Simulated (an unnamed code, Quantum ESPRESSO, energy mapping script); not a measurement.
# NaFeO2: exchange couplings from total energies, part 2 of 3

How strongly do the moments of NaFeO2 couple under PBE+U (4.5 eV), QE, GBRV? The plan is to run several orders and fit a Heisenberg model.

PBE with U = 4.5 eV on Fe d, ortho-atomic projectors; plane waves, U on orthogonalised atomic orbitals unless named otherwise, collinear spin, no spin–orbit coupling.

So far. Step 3 (Order 1: parallel, cell A of 8 atoms): The run ends ferromagnetic.

The database entry behind the starting cell differs from later determinations by our own check (an axis about 1.0 % short against later determinations), so it need not match the best structure at ambient conditions.

**4. Order 2: compensated +−, cell A of 8 atoms**

Level of this step: PBE with U = 4.5 eV on Fe d, ortho-atomic projectors, GBRV potentials (Quantum ESPRESSO).

This order reverses 4 of the 6 neighbours at 3.02 Å, 4 of the 6 neighbours at 5.23 Å and 4 of the 6 neighbours at 5.59 Å, counted for an average magnetic atom.

pw.in

```
&control
  calculation = 'scf'
  prefix = 'pw'
  outdir = './tmp/'
  pseudo_dir = './pseudo/'
  verbosity = 'low'
/
&system
  ibrav = 0
  nat = 8
  ntyp = 4
  ecutwfc = 45
  ecutrho = 360
  nbnd = 50
  occupations = 'smearing'
  smearing = 'fd'
  degauss = 0.00367493
  nspin = 2
  starting_magnetization(1) = 0.2500
  starting_magnetization(2) = -0.2500
/
&electrons
  conv_thr = 2.0e-08
  electron_maxstep = 120
  mixing_beta = 0.3
  mixing_mode = 'plain'
/
ATOMIC_SPECIES
  Fe1 55.8450 Fe.upf
  Fe2 55.8450 Fe.upf
  Na 22.9898 Na.upf
  O 15.9990 O.upf
CELL_PARAMETERS angstrom
  -1.50936887 2.61430357 0.00000000
  -4.52810662 -2.61430357 0.00000000
  1.50936887 0.87143452 5.31135646
ATOMIC_POSITIONS crystal
  Fe1 0.50000000 0.00000000 0.50000000
  Fe2 0.00000000 0.50000000 0.50000000
  Na 0.50000000 0.50000000 0.00000000
  Na 0.00000000 0.00000000 0.00000000
  O 0.50000000 0.27800000 0.33400000
  O 0.00000000 0.77800000 0.33400000
  O 0.50000000 0.72200000 0.66600000
  O 0.00000000 0.22200000 0.66600000
K_POINTS automatic
  7 4 4 0 0 0
HUBBARD {ortho-atomic}
U Fe1-3d 4.5
U Fe2-3d 4.5
```

Started as:

```sh
> OMP_NUM_THREADS=1 mpirun -n 4 pw.x -nk 4 -in pw.in > pw.out
```

The program printed:

```text
[banner, memory and clock lines left out]
Program PWSCF v.7.5 starts
[...]
unit-cell volume          =     565.7355 (a.u.)^3
     number of atoms/cell      =            8
[...]
number of electrons       =        74.00
     number of Kohn-Sham states=           50
     kinetic-energy cutoff     =      45.0000  Ry
     charge density cutoff     =     360.0000  Ry
     scf convergence threshold =      2.0E-08
[...]
Exchange-correlation= SLA  PW   PBE  PBE
[...]
Hubbard projectors: ortho-atomic
     Hubbard parameters of DFT+U (Dudarev formulation) in eV:
[...]
atomic species   magnetization
[...]
4 Sym. Ops., with inversion, found
[...]
number of k points=    40  Fermi-Dirac smearing, width (Ry)=  0.0037
[...]
Number of occupied Hubbard levels =   10.0000
     Atomic wfc used for Hubbard projectors are orthogonalized
[...]
iteration #  1     ecut=    45.00 Ry     beta= 0.30
[...]
Number of occupied Hubbard levels =   10.7010
     total energy              =    -820.12518604 Ry
     estimated scf accuracy    <       2.17531983 Ry
     total magnetization       =    -0.00 Bohr mag/cell
     absolute magnetization    =     9.38 Bohr mag/cell
     iteration #  2     ecut=    45.00 Ry     beta= 0.30
[...]
total energy              =    -820.43800350 Ry
     estimated scf accuracy    <       0.28006318 Ry
     total magnetization       =    -0.00 Bohr mag/cell
     absolute magnetization    =     8.58 Bohr mag/cell
     iteration #  3     ecut=    45.00 Ry     beta= 0.30
[...]
total energy              =    -820.46183575 Ry
     estimated scf accuracy    <       0.07037647 Ry
     total magnetization       =     0.00 Bohr mag/cell
     absolute magnetization    =     8.93 Bohr mag/cell
[...]
total energy              =    -820.47352043 Ry
[...]
iteration # 11     ecut=    45.00 Ry     beta= 0.30
[...]
total energy              =    -820.47352082 Ry
     estimated scf accuracy    <       0.00000009 Ry
     total magnetization       =    -0.00 Bohr mag/cell
     absolute magnetization    =     8.98 Bohr mag/cell
     iteration # 12     ecut=    45.00 Ry     beta= 0.30
[...]
Magnetic moment per site  (integrated on atomic sphere of radius R)
     atom   1 (R=0.267)  charge= 12.9317  magn=  3.8879
     atom   2 (R=0.267)  charge= 12.9317  magn= -3.8879
     atom   3 (R=0.340)  charge=  8.0508  magn=  0.0097
[...]
-9.6812  -8.0946  -8.0919  -7.4104   1.5260   1.6739   2.0187   2.2874
[...]
21.2424  23.5467
          k = 0.0000 0.0000 0.1421 (  2860 PWs)   bands (ev):
[...]
21.1658  23.4890
          k =-0.0000 0.0000-0.2842 (  2858 PWs)   bands (ev):
[...]
21.0930  23.5058
          k =-0.1250-0.0722 0.0474 (  2866 PWs)   bands (ev):
[...]
k =-0.1250-0.0722 0.1895 (  2893 PWs)   bands (ev):
[...]
k =-0.1250-0.0722-0.2368 (  2875 PWs)   bands (ev):
[...]
k =-0.1250-0.0722-0.0947 (  2869 PWs)   bands (ev):
[...]
k = 0.2500 0.1443-0.0947 (  2878 PWs)   bands (ev):
[...]
k = 0.2500 0.1443 0.0474 (  2876 PWs)   bands (ev):
[...]
k = 0.2500 0.1443-0.3789 (  2880 PWs)   bands (ev):
[...]
k =-0.0714 0.1237 0.0000 (  2874 PWs)   bands (ev):
[...]
[... cut ...]
[...]
k =-0.1964 0.0515-0.2368 (  2888 PWs)   bands (ev):
[...]
k =-0.1964 0.0515-0.0947 (  2870 PWs)   bands (ev):
[...]
k = 0.1786 0.2681-0.0947 (  2880 PWs)   bands (ev):
[...]
k = 0.1786 0.2681 0.0474 (  2877 PWs)   bands (ev):
[...]
k =-0.1429 0.2474 0.0000 (  2894 PWs)   bands (ev):
[...]
k =-0.1429 0.2474 0.1421 (  2901 PWs)   bands (ev):
[...]
k = 0.1071 0.3918 0.0474 (  2884 PWs)   bands (ev):
[...]
k =-0.3393 0.2990 0.0474 (  2895 PWs)   bands (ev):
[...]
k =-0.3393 0.2990 0.1895 (  2886 PWs)   bands (ev):
[...]
k =-0.3393 0.2990-0.2368 (  2886 PWs)   bands (ev):
[...]
k =-0.3393 0.2990-0.0947 (  2894 PWs)   bands (ev):
[...]
k = 0.0357 0.5155-0.0947 (  2890 PWs)   bands (ev):
[...]
k = 0.0357 0.5155 0.0474 (  2881 PWs)   bands (ev):
[...]
21.0878  21.3216
          k = 0.0357 0.5155-0.3789 (  2900 PWs)   bands (ev):
[...]
7.1186   7.4272   7.5409   8.7040   9.4115  11.7320  12.0823  12.3249
    13.2487  13.5863  15.7364  15.8016  17.8541  18.0887  19.6561  20.1803
    21.2201  21.2812
     the Fermi energy is    10.6547 ev
!    total energy              =    -820.47352105 Ry
     estimated scf accuracy    <       0.00000002 Ry
     smearing contrib. (-TS)   =      -0.00000000 Ry
     internal energy E=F+TS    =    -820.47352105 Ry
     The total energy is F=E-TS. E is the sum of the following terms:
     one-electron contribution =    -525.53971805 Ry
     hartree contribution      =     296.90215857 Ry
     xc contribution           =    -117.14339175 Ry
     ewald contribution        =    -474.90424148 Ry
     Hubbard energy            =       0.21167165 Ry
     total magnetization       =    -0.00 Bohr mag/cell
     absolute magnetization    =     8.98 Bohr mag/cell
     convergence has been achieved in  12 iterations
```

Hardware: 4 MPI ranks of Arm Neoverse V2, shared host.

Spin moment in the sphere by atom:

```
atom  spin moment in the sphere (μB)
 Na1                            0.01
 Na2                           -0.01
 Fe3                            3.89
 Fe4                           -3.89
  O5                           -0.08
  O6                            0.08
  O7                           -0.08
  O8                            0.08
```

The run ends antiferromagnetic, 90.98 meV a magnetic atom below the parallel order of its cell.

**5. Parallel start in cell B (12 atoms)**

The parallel order again, as the reference for this cell.

pw.in

```
&control
  calculation = 'scf'
  prefix = 'pw'
  outdir = './tmp/'
  pseudo_dir = './pseudo/'
  verbosity = 'low'
/
&system
  ibrav = 0
  nat = 12
  ntyp = 3
  ecutwfc = 45
  ecutrho = 360
  nbnd = 80
  occupations = 'smearing'
  smearing = 'fd'
  degauss = 0.00367493
  nspin = 2
  starting_magnetization(1) = 0.2500
/
&electrons
  conv_thr = 3.0e-08
  electron_maxstep = 120
  mixing_beta = 0.3
  mixing_mode = 'plain'
/
ATOMIC_SPECIES
  Fe 55.8450 Fe.upf
  Na 22.9898 Na.upf
  O 15.9990 O.upf
CELL_PARAMETERS angstrom
  -4.52810662 -2.61430357 0.00000000
  -4.52810662 2.61430357 0.00000000
  -1.50936887 -0.87143452 -5.31135646
ATOMIC_POSITIONS crystal
  Fe 0.16666667 0.66666667 0.50000000
  Fe 0.83333333 0.33333333 0.50000000
  Fe 0.50000000 0.00000000 0.50000000
  Na 0.66666667 0.66666667 0.00000000
  Na 0.33333333 0.33333333 0.00000000
  Na 0.00000000 0.00000000 0.00000000
  O 0.44466667 0.66666667 0.66600000
  O 0.11133333 0.33333333 0.66600000
  O 0.77800000 0.00000000 0.66600000
  O 0.88866667 0.66666667 0.33400000
  O 0.55533333 0.33333333 0.33400000
  O 0.22200000 0.00000000 0.33400000
K_POINTS automatic
  5 5 4 0 0 0
HUBBARD {ortho-atomic}
U Fe-3d 4.5
```

The program printed:

```text
[banner, memory and clock lines left out]
Program PWSCF v.7.5 starts
[...]
unit-cell volume          =     848.6033 (a.u.)^3
     number of atoms/cell      =           12
[...]
number of electrons       =       111.00
     number of Kohn-Sham states=           80
     kinetic-energy cutoff     =      45.0000  Ry
     charge density cutoff     =     360.0000  Ry
[...]
The total energy is F=E-TS. E is the sum of the following terms:
     one-electron contribution =    -788.03965695 Ry
     hartree contribution      =     445.18615891 Ry
     xc contribution           =    -175.77736507 Ry
     ewald contribution        =    -712.35636213 Ry
     Hubbard energy            =       0.29698834 Ry
     total magnetization       =    15.00 Bohr mag/cell
     absolute magnetization    =    15.01 Bohr mag/cell
     convergence has been achieved in  11 iterations
[key lines of the parts left out:]
!    total energy              =   -1230.69023690 Ry
the Fermi energy is    10.5785 ev
```

The run ends ferromagnetic. For each magnetic atom its energy differs from the parallel run of the first cell by -0.08 meV, an error that one common reference would have brought in.

**6. Run 4 (uncompensated ++−; cell B, 12 atoms)**

This order reverses 4 of the 6 neighbours at 3.02 Å, 0 of the 6 neighbours at 5.23 Å and 2.67 of the 6 neighbours at 5.59 Å, counted for an average magnetic atom.

Changes to pw.in since step 5:

```diff
@@ -10,6 +10,6 @@
   nat = 12
-  ntyp = 3
+  ntyp = 4
   ecutwfc = 45
   ecutrho = 360
-  nbnd = 80
+  nbnd = 75
   occupations = 'smearing'
@@ -19,2 +19,3 @@
   starting_magnetization(1) = 0.2500
+  starting_magnetization(2) = -0.2500
 /
@@ -27,3 +28,4 @@
 ATOMIC_SPECIES
-  Fe 55.8450 Fe.upf
+  Fe1 55.8450 Fe.upf
+  Fe2 55.8450 Fe.upf
   Na 22.9898 Na.upf
@@ -35,5 +37,5 @@
 ATOMIC_POSITIONS crystal
-  Fe 0.16666667 0.66666667 0.50000000
-  Fe 0.83333333 0.33333333 0.50000000
-  Fe 0.50000000 0.00000000 0.50000000
+  Fe1 0.16666667 0.66666667 0.50000000
+  Fe1 0.83333333 0.33333333 0.50000000
+  Fe2 0.50000000 0.00000000 0.50000000
   Na 0.66666667 0.66666667 0.00000000
@@ -50,2 +52,3 @@
 HUBBARD {ortho-atomic}
-U Fe-3d 4.5
+U Fe1-3d 4.5
+U Fe2-3d 4.5
```

The program printed:

```text
[banner, memory and clock lines left out]
Program PWSCF v.7.5 starts
[...]
unit-cell volume          =     848.6033 (a.u.)^3
     number of atoms/cell      =           12
[...]
number of electrons       =       111.00
     number of Kohn-Sham states=           75
     kinetic-energy cutoff     =      45.0000  Ry
     charge density cutoff     =     360.0000  Ry
[...]
The total energy is F=E-TS. E is the sum of the following terms:
     one-electron contribution =    -788.30063241 Ry
     hartree contribution      =     445.34351962 Ry
     xc contribution           =    -175.71463803 Ry
     ewald contribution        =    -712.35636213 Ry
     Hubbard energy            =       0.31702225 Ry
     total magnetization       =     5.00 Bohr mag/cell
     absolute magnetization    =    13.51 Bohr mag/cell
     convergence has been achieved in  12 iterations
[key lines of the parts left out:]
!    total energy              =   -1230.71109070 Ry
the Fermi energy is    10.5811 ev
```

The run ends ferrimagnetic, 94.58 meV a magnetic atom below the parallel order of its cell.

**7. Parallel start in cell C (8 atoms)**

The parallel order again, as the reference for this cell.

pw.in

```
&control
  calculation = 'scf'
  prefix = 'pw'
  outdir = './tmp/'
  pseudo_dir = './pseudo/'
  verbosity = 'low'
/
&system
  ibrav = 0
  nat = 8
  ntyp = 3
  ecutwfc = 45
  ecutrho = 360
  nbnd = 55
  occupations = 'smearing'
  smearing = 'fd'
  degauss = 0.00367493
  nspin = 2
  starting_magnetization(1) = 0.2500
/
&electrons
  conv_thr = 2.0e-08
  electron_maxstep = 120
  mixing_beta = 0.3
  mixing_mode = 'plain'
/
ATOMIC_SPECIES
  Fe 55.8450 Fe.upf
  Na 22.9898 Na.upf
  O 15.9990 O.upf
CELL_PARAMETERS angstrom
  -3.01873774 0.00000000 0.00000000
  0.00000000 5.22860715 0.00000000
  1.50936887 -0.87143452 -5.31135646
ATOMIC_POSITIONS crystal
  Fe 0.25000000 0.75000000 0.50000000
  Fe 0.75000000 0.25000000 0.50000000
  Na 0.00000000 0.00000000 0.00000000
  Na 0.50000000 0.50000000 0.00000000
  O 0.83300000 0.61100000 0.66600000
  O 0.33300000 0.11100000 0.66600000
  O 0.66700000 0.88900000 0.33400000
  O 0.16700000 0.38900000 0.33400000
K_POINTS automatic
  7 4 7 0 0 0
HUBBARD {ortho-atomic}
U Fe-3d 4.5
```

The program printed:

```text
[banner, memory and clock lines left out]
Program PWSCF v.7.5 starts
[...]
unit-cell volume          =     565.7355 (a.u.)^3
     number of atoms/cell      =            8
[...]
number of electrons       =        74.00
     number of Kohn-Sham states=           55
     kinetic-energy cutoff     =      45.0000  Ry
     charge density cutoff     =     360.0000  Ry
[...]
The total energy is F=E-TS. E is the sum of the following terms:
     one-electron contribution =    -525.35919749 Ry
     hartree contribution      =     296.79017891 Ry
     xc contribution           =    -117.18486883 Ry
     ewald contribution        =    -474.90424145 Ry
     Hubbard energy            =       0.19798368 Ry
     total magnetization       =    10.00 Bohr mag/cell
     absolute magnetization    =    10.00 Bohr mag/cell
     convergence has been achieved in  11 iterations
[key lines of the parts left out:]
!    total energy              =    -820.46014518 Ry
the Fermi energy is    10.5830 ev
```

Hardware: 4 MPI ranks.

The run ends ferromagnetic. For each magnetic atom its energy differs from the parallel run of the first cell by 0.01 meV, an error that one common reference would have brought in.

**8. Compensated +− start in cell C (8 atoms)**

This order reverses 4 of the 6 neighbours at 3.02 Å, 4 of the 6 neighbours at 5.23 Å and 2 of the 6 neighbours at 5.59 Å, counted for an average magnetic atom.

Changes to pw.in since step 7:

```diff
@@ -10,6 +10,6 @@
   nat = 8
-  ntyp = 3
+  ntyp = 4
   ecutwfc = 45
   ecutrho = 360
-  nbnd = 55
+  nbnd = 50
   occupations = 'smearing'
@@ -19,2 +19,3 @@
   starting_magnetization(1) = 0.2500
+  starting_magnetization(2) = -0.2500
 /
@@ -27,3 +28,4 @@
 ATOMIC_SPECIES
-  Fe 55.8450 Fe.upf
+  Fe1 55.8450 Fe.upf
+  Fe2 55.8450 Fe.upf
   Na 22.9898 Na.upf
@@ -35,4 +37,4 @@
 ATOMIC_POSITIONS crystal
-  Fe 0.25000000 0.75000000 0.50000000
-  Fe 0.75000000 0.25000000 0.50000000
+  Fe1 0.25000000 0.75000000 0.50000000
+  Fe2 0.75000000 0.25000000 0.50000000
   Na 0.00000000 0.00000000 0.00000000
@@ -46,2 +48,3 @@
 HUBBARD {ortho-atomic}
-U Fe-3d 4.5
+U Fe1-3d 4.5
+U Fe2-3d 4.5
```

The program printed:

```text
[banner, memory and clock lines left out]
Program PWSCF v.7.5 starts
[...]
unit-cell volume          =     565.7355 (a.u.)^3
     number of atoms/cell      =            8
[...]
number of electrons       =        74.00
     number of Kohn-Sham states=           50
     kinetic-energy cutoff     =      45.0000  Ry
     charge density cutoff     =     360.0000  Ry
[...]
The total energy is F=E-TS. E is the sum of the following terms:
     one-electron contribution =    -525.53847488 Ry
     hartree contribution      =     296.90040260 Ry
     xc contribution           =    -117.14302294 Ry
     ewald contribution        =    -474.90424145 Ry
     Hubbard energy            =       0.21170823 Ry
     total magnetization       =    -0.00 Bohr mag/cell
     absolute magnetization    =     8.97 Bohr mag/cell
     convergence has been achieved in  12 iterations
[key lines of the parts left out:]
!    total energy              =    -820.47362843 Ry
the Fermi energy is    10.6571 ev
```

The run ends antiferromagnetic, 91.72 meV a magnetic atom below the parallel order of its cell.

(Continued in part 3 of 3.)

[Logs and program files are shortened in this print: banners, set-up blocks, solver, clock and traceback lines can be left out without a mark of their own.]

[Logs are printed without paths, hosts, clocks, repeated set-up lines and the standing remarks that a program may print on its own settings, such as how far it seeks lower states.]

[Hosts, paths, dates, database ids (printed as entryN), source tags and the programs' standing remarks are cut or masked in the printed files.]

[Where a cell is said to come from a database of computed structures, the database is the Materials Project.]
